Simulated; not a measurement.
CdTe (F-43m):

Space group F-43m (No. 216). a = 6.410 Å, b = 6.410 Å, c = 6.410 Å, α = 90.00°, β = 90.00°, γ = 90.00°
```
atom  site  symmetry       x       y       z
  Te    4c      -43m  0.2500  0.2500  0.2500
  Cd    4a      -43m  0.0000  0.0000  0.0000
```

Problem. How large are the leading components of χ(2) far below the gap, by density functional theory with PBE, without spin-orbit coupling?

Solution. By program:

| component | unnamed code, PBE, with local fields (pm/V) |
| --- | --- |
| xyz | 179.3 |

Sizes are given without sign. The space group F-43m has no centre of inversion. A semilocal gap that is too small makes χ(2) too large.

Measured cost of the runs behind these results (PBE, CdTe, 2 atoms, k-mesh 6×6×6, cutoff 420 eV), all on 4 threads of AMD EPYC 7R43 (Zen 3), shared host:

| run | wall time |
| --- | --- |
| SCF and bands | 2.7 s |
| dielectric response | 93 s |

[Logs are printed without paths, hosts, clocks, repeated set-up lines and the standing remarks that a program may print on its own settings, such as how far it seeks lower states.]
